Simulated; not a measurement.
# H_i (bond centre, by O) in K2MoO4 (C2/m), charge 0, part 2 of 2

One charge state (0) of a hydrogen interstitial in K2MoO4 (C2/m), run in a cell of 56 host atoms with 1 H put in.

Plane-wave PAW DFT, PBEsol; relaxation and single points of a defect supercell.

So far: Starting point; Relaxing the atoms, PBEsol.

### Step 2. Relaxing the atoms, PBEsol (continued)

Level of this step: plane-wave PAW DFT, PBEsol; relaxation of all atoms of a defect supercell.

Relaxation path (22 of 24):

| step | energy less that of the first step (eV) | largest force component (eV/Å) |
| --- | --- | --- |
| 1 | 0.0000 | 68.4537 |
| 2 | -16.4048 | 12.4759 |
| 3 | -19.6672 | 8.1587 |
| 4 | -21.2274 | 2.7159 |
| 5 | -21.5374 | 2.7331 |
| 6 | -21.8783 | 2.2447 |
| 8 | -22.8354 | 2.2941 |
| 9 | -23.1002 | 1.6912 |
| 10 | -23.4052 | 1.0016 |
| 11 | -23.5538 | 0.3866 |
| 12 | -23.6137 | 0.8106 |
| 13 | -23.6923 | 0.6075 |
| 14 | -23.7243 | 0.2694 |
| 15 | -23.7436 | 0.1047 |
| 16 | -23.7504 | 0.1275 |
| 17 | -23.7473 | 0.1672 |
| 19 | -23.7589 | 0.0814 |
| 20 | -23.4214 | 2.0962 |
| 21 | -23.7602 | 0.0569 |
| 22 | -23.7606 | 0.0369 |
| 23 | -23.7611 | 0.0114 |
| 24 | -23.7611 | 0.0114 |

Relaxation steps 17, 20 were tried and not accepted.

The atoms that moved most (Å, from the sites as typed, ahead of the random displacement, the mean shift of all atoms taken out):

| atom | dx | dy | dz | length |
| --- | --- | --- | --- | --- |
| H57 | -1.137 | -0.749 | -0.824 | 1.591 |
| O29 | -0.324 | -0.115 | 0.219 | 0.408 |
| O25 | 0.339 | -0.010 | -0.022 | 0.340 |
| O36 | 0.058 | 0.250 | 0.206 | 0.329 |
| O43 | -0.108 | 0.299 | 0.057 | 0.323 |
| K5 | -0.058 | -0.254 | 0.153 | 0.302 |
| K1 | 0.076 | -0.279 | -0.077 | 0.299 |
| O55 | 0.107 | -0.183 | -0.208 | 0.297 |

The largest force component ends at 0.0114 eV/Å, within the tolerance of 0.02 eV/Å. The energy fell by 23.76 eV, counted from the randomly displaced start.

Neighbours of H57 at the end:

| atom | distance (Å) |
| --- | --- |
| O29 | 1.006 |
| O25 | 1.657 |
| Mo23 | 2.417 |
| K5 | 2.594 |
| K1 | 2.639 |
| Mo18 | 2.810 |
| O43 | 2.954 |
| O46 | 3.161 |

### Step 3. Single point on the relaxed structure

The relaxed structure is kept and the sampling changed to a 2×2×2 shifted mesh. This run also reports how far each state near the gap is spread, and the spin density at the nuclei.

The sampling is now a 2×2×2 shifted mesh.

Input file q0_M1.point/input.yaml:

```yaml
crystal:
  checkpoint: "../q0_M1.relax.run"
  host: checkpoint
basis:
  ecutwfc: 420
  xc_grid: 2
hamiltonian:
  xc: pbesol
kpoints:
  mp_grid: { grid: [2, 2, 2], shift: [0.5, 0.5, 0.5] }
magnetization:
  spin_polarized: true
  initial_magnetization: 1
  spin_locking: { lock_magnetization: hard }
scf:
  occupations: { method: fermi_dirac, width: 0.01 }
  max_iter: 60
output:
  forces: true
  eigenvalues: true
  charged_corrections:
    epsilon: [2.71, 2.75, 2.72]
    static_epsilon: [[6.43, 0.0, -0.24], [0.0, 13.84, 0.0], [-0.24, 0.0, 5.46]]
    defect_position: [0.436133, 0.714567, 0.4445]
  eigenstates: { localisation: true }
  populations: true
  efg: {}
  band_densities: [{ bands: [v1, v1] }, { bands: [c1, c1] }]
  write_density: true
  write_potential: true
  volumetric_format: npy
checkpoint:
  read: "../q0_M1.relax.run"
  write: "../q0_M1.point.run"
  compress: false
  write_wavefunctions: false
  write_every: 100000
```

Command:

```
$ dft run input.yaml --threads 4 --pin off --max-ram 7536MiB --backend cpu --events-out ev --progress --plain --runs-dir out
```

Numbers of over 12 decimals in the logs are rounded to 6 here.

Output:

```text
[...]
crystal.checkpoint: the structure is that of <dir>, a `relax` run, at its step 24: its result, under pbesol at a charge of 0 e; 57 atoms read, 0 with a starting moment; crystal.structure_sha256 for this input is
Mo: output.efg is read without spin–orbit coupling, which moves field gradients at and beside such atoms by some per cent and up to a factor of two; PAW files take it under magnetization.noncollinear and magnetization.spin_orbit
[...]
Crystal: 57 atoms, lattice volume = 1005.578 Å³
Basis set: ecut = 420 eV, 19613 PW (Γ), exchange–correlation on 144×160×192 points (8 copies of the dense FFT grid, shifted against one another)
Bands: 282, of which v1, the nominal top of the filled ones, is band 225 counted from 1 (224 counted from 0)
Symmetry: 1 space group operations
[...]
k-points: 4 of 8 (time reversal used)
[...]
Starting moments: Σ|m| = 1 μB on 57 of 57 sites; this step starts from the density that it was given
[...]
SCF iter   7: F=-81435.417795 eV  HF=-81435.417795 eV  |F-HF|=9.90e-10  |Δ(HF+E_count)|=   1.08e-8  Δρ=3.24e-7 (↑3.24e-7 ↓3.13e-7)  dr2=3.83e-9  dr2_m=2.66e-10  M=1.000 μB ∫|m|=1.059 μB  ethr=9.63e-12  ⟨swp⟩=7.0  Hψ=11274  notcnv=0
SCF 1 converged in 7 iterations: F = -81435.417795 eV  dr2 = 3.83e-9
[...]
SCF converged after 7 iterations
Stability checked in part: among states of this total moment the steps that led to this state did not find it unstable. No probe was made; neither looks for a lower state of another moment (fixed_total_moment; see scf.lower_state_search)
Magnetization: 1.0000 μB (225.0000 up, 224.0000 down)
Absolute magnetization: 1.0636 μB (∫|ρ↑−ρ↓|, with the PAW one-centre terms)
[...]
Per-site moments (μB) at R_I (Å): [(-1.9861127864602865e-6, 1.088631), (1.6937863798240954e-5, 1.099855), (0.000410176, 1.135785), [... 54 left out ...]
Free energy (F): -81435.417795 eV
[...]
Internal energy: -81435.417795 eV  (E = F + TS)
E sigma→0 (E₀):  -81435.417795 eV
Fermi energy:    7.583166 (↑ 7.584914, ↓ 5.793238) eV
[...]
--- Forces (eV/Å), atoms counted from 1 ---
  atom   1  K     -0.00167508     0.00149106     0.00188811
  atom   2  K     -0.00443477     0.00058985    -0.00004332
  [... 2 atoms left out ...]
  atom   5  K      0.00085495    -0.00186344    -0.00043926
  [... 3 atoms left out ...]
  atom   9  K      0.00049941    -0.00080756     0.00228621
  [... 4 atoms left out ...]
  atom  14  K     -0.00079165     0.00100841    -0.00165992
  [... 8 atoms left out ...]
  atom  23  Mo    -0.00510979     0.00917533     0.00129166
  [... 1 atom left out ...]
  atom  25  O      0.00278884    -0.00827177     0.00241815
  [... 3 atoms left out ...]
  atom  29  O     -0.00212945    -0.01148539    -0.01116630
  [... 6 atoms left out ...]
  atom  36  O     -0.00508084    -0.00317181    -0.00393816
  [... 6 atoms left out ...]
  atom  43  O      0.00535275     0.00028573     0.00030518
  [... 11 atoms left out ...]
  atom  55  O      0.01526849    -0.00115133     0.01084778
  [... 1 atom left out ...]
  atom  57  H      0.00018774     0.00272628    -0.00002475
  max |Σ_I F_I| component: 9.32e-6 eV/Å
--- PAW observables at the nuclei: V_zz in 10²¹ V/m², potentials from the cell's mean, atoms counted from 1 ---
  [... 8 lines on atoms farther from the defect left out ...]
  atom   5  K  V_zz =    +1.653455   η = 0.7675   by run symmetry: allowed
            electrostatic potential = -2065.277586 V   contact ρ = 34665.296799 e/Å³   contact ρ_s (e/Å³): all electrons +0.065186, valence +0.064784
  [... 6 lines on atoms farther from the defect left out ...]
  atom   9  K  V_zz =    -1.186021   η = 0.6135   by run symmetry: allowed
[...]
atom  14  K  V_zz =    -2.143665   η = 0.4786   by run symmetry: allowed
[...]
atom  23  Mo V_zz =    -8.299583   η = 0.9966   by run symmetry: allowed
[...]
atom  25  O  V_zz =    +1.299449   η = 0.3282   by run symmetry: allowed
[...]
atom  29  O  V_zz =    +8.350728   η = 0.7002   by run symmetry: allowed
[...]
atom  36  O  V_zz =    +1.854295   η = 0.6907   by run symmetry: allowed
[...]
atom  43  O  V_zz =    -3.574416   η = 0.8572   by run symmetry: allowed
[...]
atom  55  O  V_zz =    -3.173586   η = 0.3809   by run symmetry: allowed
[...]
atom  57  H  V_zz =    +2.825765   η = 0.0647   by run symmetry: allowed
[...]
--- Band table (eV; the first three rows and the last of 8) ---
[...]
[... further k-points left out ...]
--- Löwdin populations: 57 sites ---
  site symbol       q [e]    m [muB]
     0      K      8.1819     0.0001
     1      K      8.1895     0.0001
  [... 2 atoms left out ...]
     4      K      8.1873     0.0040
  [... 3 atoms left out ...]
     8      K      8.1951     0.0063
  [... 4 atoms left out ...]
    13      K      8.1878     0.0015
  [... 8 atoms left out ...]
    22     Mo     12.6625     0.7013
  [... 1 atom left out ...]
    24      O      6.7094     0.0012
  [... 3 atoms left out ...]
    28      O      6.7629     0.0390
  [... 6 atoms left out ...]
    35      O      6.7294     0.0632
  [... 6 atoms left out ...]
    42      O      6.7285     0.0205
  [... 11 atoms left out ...]
    54      O      6.7580     0.0895
  [... 1 atom left out ...]
    56      H      0.6660    -0.0006
  spilling = 0.005966 (of n_electrons = 449.000000)
--- Band densities, each state counted as filled ---
  window                                       electrons  max residual (eV)  cut levels
  bands: [v1, v1]                    1.000000 + 1.000000             3.1e-5           0
  bands: [c1, c1]                    1.000000 + 1.000000             3.4e-5           0
```

Elapsed: 3.5 min, on 4 threads of Arm Neoverse V1, shared host; peak memory 5.5 GiB; 13 min of CPU time.

Under PBEsol at a 2×2×2 shifted mesh the largest force component on this structure is 0.02 eV/Å.

From eigenstates.tsv, first k-point; energies on the run's zero. The participation number counts the atoms that a state is spread over, of 57; bands count from 0.

| spin | band | energy (eV) | occupation | participation | largest share on | share |
| --- | --- | --- | --- | --- | --- | --- |
| down | 218 | 3.337 | 1.00 | 18.4 | O56 | 0.12 |
| down | 219 | 3.370 | 1.00 | 15.0 | O52 | 0.12 |
| down | 220 | 3.399 | 1.00 | 18.9 | O32 | 0.08 |
| down | 221 | 3.465 | 1.00 | 7.4 | O43 | 0.28 |
| down | 222 | 3.551 | 1.00 | 6.2 | O55 | 0.27 |
| down | 223 | 3.691 | 1.00 | 3.1 | O55 | 0.47 |
| down | 224 | 7.881 | 0.00 | 5.3 | Mo18 | 0.40 |
| down | 225 | 7.957 | 0.00 | 4.5 | Mo18 | 0.43 |
| down | 226 | 8.038 | 0.00 | 19.1 | Mo18 | 0.14 |
| down | 227 | 8.103 | 0.00 | 12.2 | Mo19 | 0.21 |
| down | 228 | 8.122 | 0.00 | 17.4 | Mo17 | 0.15 |
| up | 219 | 3.364 | 1.00 | 19.1 | O52 | 0.09 |
| up | 220 | 3.384 | 1.00 | 19.6 | O43 | 0.11 |
| up | 221 | 3.423 | 1.00 | 16.0 | O43 | 0.15 |
| up | 222 | 3.494 | 1.00 | 8.4 | O43 | 0.23 |
| up | 223 | 3.639 | 1.00 | 3.2 | O55 | 0.42 |
| up | 224 | 7.298 | 1.00 | 3.4 | Mo23 | 0.51 |
| up | 225 | 7.874 | 0.00 | 5.4 | Mo18 | 0.39 |
| up | 226 | 7.943 | 0.00 | 5.3 | Mo18 | 0.40 |
| up | 227 | 8.043 | 0.00 | 18.3 | Mo18 | 0.12 |
| up | 228 | 8.094 | 0.00 | 14.7 | Mo23 | 0.18 |
| up | 229 | 8.120 | 0.00 | 11.8 | Mo21 | 0.19 |

Under PBEsol at the first k-point of a 2×2×2 shifted mesh, the highest filled state is spin up, spread over 3 of 57 atoms, and the lowest empty one, 0.58 eV above it, is spin up, spread over 5 of 57 atoms.

Löwdin populations of the atoms near the centre, and their excess over far atoms of the same element, which can also hold differences between inequivalent host sites (the log counts sites from 0):

| atom | distance from the centre (Å) | electrons | excess |
| --- | --- | --- | --- |
| O29 | 0.93 | 6.763 | 0.056 |
| Mo23 | 1.10 | 12.662 | 0.199 |
| H57 | 1.59 | 0.666 | - |
| O55 | 2.09 | 6.758 | 0.051 |
| O36 | 2.44 | 6.729 | 0.023 |
| O43 | 2.45 | 6.729 | 0.022 |
| K9 | 2.94 | 8.195 | 0.007 |
| K14 | 3.05 | 8.188 | -0.001 |

The largest moments in the atoms' spheres: Mo23 0.31, O55 0.07, O36 0.04, O29 0.02, O43 0.01, Mo18 0.00 μB.

Contact couplings A = (2/3) μ0 ge μB gN μN ρs / (2S h), for each element's most abundant magnetic isotope:

| atom | isotope | distance from the centre (Å) | contact spin density (e/Å³) | A (MHz) |
| --- | --- | --- | --- | --- |
| Mo23 | 95Mo | 1.10 | 3.44 | -149.1 |
| O55 | 17O | 2.09 | 0.123 | -11.1 |
| O29 | 17O | 0.93 | 0.0702 | -6.3 |
| O43 | 17O | 2.45 | 0.0617 | -5.5 |
| H57 | 1H | 1.59 | 0.00728 | 4.8 |
| K9 | 39K | 2.94 | 0.117 | 3.6 |
| O40 | 17O | 3.99 | 0.0314 | -2.8 |
| K5 | 39K | 3.42 | 0.0652 | 2.0 |
| O36 | 17O | 2.44 | 0.0212 | -1.9 |
| K8 | 39K | 4.35 | 0.0590 | 1.8 |

Spin density in the ac plane at fractional y = 0.715, through the centre, with atoms of Mo and O within 0.45 Å of it.

Values in e/Å³, 13 rows by 16 columns, each cell a mean:
```
0.00 0.00 0.00 0.00 0.00 0.00 0.00 0.00 0.00 0.00 0.00 0.00 0.00 0.00 0.00 0.00
0.00 0.00 0.00 0.00 0.00 0.00 0.00 0.00 0.00 0.00 0.00 0.00 0.00 0.00 0.00 0.00
0.00 0.00 0.00 0.00 0.00 0.00 0.00 0.00 0.00 0.00 0.00 0.00 0.00 0.00 0.00 0.00
0.00 0.00 0.00 0.00 0.00 0.00 0.00 0.00 0.00 0.00 0.00 0.00 0.00 0.00 0.00 0.00
0.00 0.00 0.00 0.00 0.00 0.00 0.00 0.00 0.00 0.00 0.00 0.00 0.00 0.00 0.00 0.00
0.00 0.00 0.00 0.00 0.00 0.00 0.00 0.00 0.00 0.00 0.01 0.01 0.00 0.00 0.00 0.00
0.00 0.00 0.00 0.00 0.00 0.00 0.00 0.02 0.10 0.15 0.08 0.02 0.00 0.00 0.00 0.00
0.00 0.00 0.00 0.00 0.00 0.03 0.03 0.01 0.05 0.03 0.00 0.01 0.00 0.00 0.00 0.00
0.00 0.00 0.00 0.00 0.00 0.00 0.00 0.00 0.00 0.00 0.00 0.01 0.00 0.00 0.00 0.00
0.00 0.00 0.00 0.00 0.00 0.00 0.00 0.00 0.00 0.00 0.00 0.00 0.00 0.00 0.00 0.00
0.00 0.00 0.00 0.00 0.00 0.00 0.00 0.00 0.00 0.00 0.00 0.00 0.00 0.00 0.00 0.00
0.00 0.00 0.00 0.00 0.00 0.00 0.00 0.00 0.00 0.00 0.00 0.00 0.00 0.00 0.00 0.00
0.00 0.00 0.00 0.00 0.00 0.00 0.00 0.00 0.00 0.00 0.00 0.00 0.00 0.00 0.00 0.00
```
Columns run along a (9.6 Å), rows up along c (13.7 Å). Atoms in or near the plane, at fractional coordinates: Mo at (0.55, 0.48), Mo at (0.53, 0.98), O at (0.36, 0.38), O at (0.35, 0.92), O at (0.67, 0.38), O at (0.64, 0.87).

Valence density in the ac plane at fractional y = 0.715, through the centre, with atoms of Mo and O within 0.45 Å of it. It is the smooth field of the valence electrons, not physical close to the nuclei.

Ten steps, logarithmic in the rise over the least value, from '_' (0.0 e/Å³) to '@' (6.5 e/Å³), each cell a mean:
```
**--..______..--++####**%%@@@@@@##==::..____..::++####
--::..______::++%%@@@@##**%%%%%%****++--..____..--====
....::::::..::==**####++--====**%%@@%%**--________....
..--++**++==::..::--::::....--++%%@@%%++::____________
..==******==::______..______..::====--::..____________
..::======::..____..::....________....______......____
____........____....::::..________........::--====--..
....::--====::..__......__________........--**####++--
==--==**####++::________________________..--++****++==
##**++**##**==::________..::::::..________..::--==++##
##**==------::________..::--====--..________..::--**##
**==--....__________..::==##%%%%**==::________::==**##
**==::________..::--====**%%@@@@%%++--::..____::==++**
--::..______..::++##%%##**##%%%%##****++--..__..::--==
..::::::..__..--**@@@@##++====++##@@@@%%++::________..
--++****++::..::==****++--..::--**%%@@##==..________..
==##%%##**--..__..::::::..____..::====--::__________..
--++****==::______......__________......____..........
..::::::....______......__________........::==++++==::
::..::--==--::..__________________........--**%%%%**==
==--==**####==::______________......____..::++****++==
##**++**####==::________....::::::..______..::--==++##
##**======--::..______..::--====--::..______..::==**##
**==::....____....::----**%%%%%%++::..______..::==**##
```
Columns run along a (9.6 Å), rows up along c (13.7 Å). Atoms in or near the plane, at fractional coordinates: Mo at (0.55, 0.48), Mo at (0.53, 0.98), O at (0.36, 0.38), O at (0.35, 0.92), O at (0.67, 0.38), O at (0.64, 0.87).

Electrostatic potential energy in the ac plane at fractional y = 0.715, through the centre, with atoms of Mo and O within 0.45 Å of it. With pseudopotentials it is smooth inside the atoms' cores, unlike the true potential.

Ten even steps from '_' (-41 eV) to '@' (10 eV), each cell a mean:
```
##@@@@@@@@@@@@@@%%++++**..______..##@@@@@@@@@@@@@@++==
@@@@@@@@@@@@@@%%--____====..__..==**%%@@@@@@@@@@@@@@@@
@@@@@@%%%%@@@@@@##==++%%%%####**..__::##@@@@@@@@@@@@@@
@@%%**++**%%@@@@@@@@@@@@@@@@@@%%==::==%%@@@@@@@@@@@@@@
@@%%++==++##%%@@@@@@@@@@@@@@@@@@@@@@@@@@@@@@@@@@@@@@@@
@@%%%%####%%@@@@@@@@@@@@@@@@@@@@@@@@@@@@@@@@@@@@@@@@@@
@@@@@@@@@@@@@@@@@@@@@@@@@@@@@@@@@@@@@@@@@@@@@@@@@@@@@@
@@@@@@@@@@@@@@@@@@@@@@@@@@@@@@@@@@@@@@@@@@@@##==++%%@@
**##%%**--++@@@@@@@@@@@@@@@@@@@@@@@@@@@@@@@@%%****####
..==####++**@@@@@@@@@@@@@@@@@@@@@@@@@@@@@@@@@@@@##==..
..==##@@@@@@@@@@@@@@@@@@@@%%%%##%%@@@@@@@@@@@@@@##==..
++##%%@@@@@@@@@@@@@@@@%%##--....--##%%@@@@@@@@@@%%##==
##@@@@@@@@@@@@@@@@@@@@%%==________++%%@@@@@@@@@@@@%%**
@@@@@@@@@@@@@@@@%%++--++**::____::++##%%@@@@@@@@@@@@@@
@@@@%%%%@@@@@@@@**..__--%%######++..__--@@@@@@@@@@@@@@
%%**++++##%%@@@@%%**++%%@@@@@@@@##::::++@@@@@@@@@@@@@@
##==..::++%%@@@@@@@@@@@@@@@@@@@@@@@@@@@@@@@@@@@@@@@@@@
%%**++++##@@@@@@@@@@@@@@@@@@@@@@@@@@@@@@@@@@@@@@@@@@@@
@@@@@@@@@@@@@@@@@@@@@@@@@@@@@@@@@@@@@@@@@@@@@@%%%%@@@@
@@@@@@@@@@@@@@@@@@@@@@@@@@@@@@@@@@@@@@@@@@@@##----##@@
##%%%%##==++@@@@@@@@@@@@@@@@@@@@@@@@@@@@@@@@%%****####
..==##**==++@@@@@@@@@@@@@@@@@@@@@@@@@@@@@@@@@@@@##++..
..==##@@@@@@@@@@@@@@@@@@%%######%%@@@@@@@@@@@@@@##==..
**##%%@@@@@@@@@@@@@@@@%%==..__..++%%@@@@@@@@@@@@%%**==
```
Columns run along a (9.6 Å; values clipped at the 3rd and 97th percentile), rows up along c (13.7 Å). Atoms in or near the plane, at fractional coordinates: Mo at (0.55, 0.48), Mo at (0.53, 0.98), O at (0.36, 0.38), O at (0.35, 0.92), O at (0.67, 0.38), O at (0.64, 0.87).

From the caveats of place-levels on the PBEsol run of this state at a 2×2×2 shifted mesh, each cut to its opening words:

- charge 0 (1 μB): its displacements don't fall off away from the defect: farther atoms stand 0.065 Å off the host's places

### Step 4. Outcome

| Quantity | Value |
| --- | --- |
| charge | 0 |
| total moment | 1.00 μB, locked in the input |
| energy gained in the first finished relaxation of this state as set up | 23.76 eV, from the start as set up |
| largest displacement from the places given at the start | 1.59 Å |
| neighbours of H57 | O 1.01, O 1.66, Mo 2.42, K 2.59, K 2.64, Mo 2.81 Å |
| highest filled state at the first k-point | spin up, spread over 3 of 57 atoms |
| lowest empty state at the first k-point | 0.58 eV above it, spin up, spread over 5 of 57 atoms |
| largest contact hyperfine coupling | -149 MHz (95Mo, Mo23) |

What this shows: At charge 0 the cell relaxes by 23.76 eV from its start (a figure that depends in part on that start) in its first finished relaxation; after the last one (PBEsol) atoms stand up to 1.59 Å from the places given at the start; at the first k-point the highest filled state is spread over 3 of 57 atoms and the lowest empty one lies 0.58 eV above it. place-levels (PBEsol) holds charge 0 at 1 μB, and puts (+1/0) at 3.62 eV and (0/−1) at 4.33 eV (with band filling) above the valence top, with a gap of 4.33 eV. The energy fell by 23.761 eV from the randomly displaced start; against the sites as typed, H57 ends farthest off, by 1.59 Å, once the mean shift is taken out. H57 ends 1.59 Å from where it was put, so the defect's name tells the start alone. Limits: PBEsol makes the gap too small and tends to spread out bound carriers.

[Logs are printed without paths, hosts, clocks, repeated set-up lines and the standing remarks that a program may print on its own settings, such as how far it seeks lower states.]

[Hosts, paths, dates, database ids (printed as entryN), source tags and the programs' standing remarks are cut or masked in the printed files.]

[A defect's name tells the site on which it was built; relaxed atoms can leave that site.]

[For some hosts the program warned that the k-mesh of the response run may be too coarse for force constants and the static dielectric constant; such warnings are not shown here.]
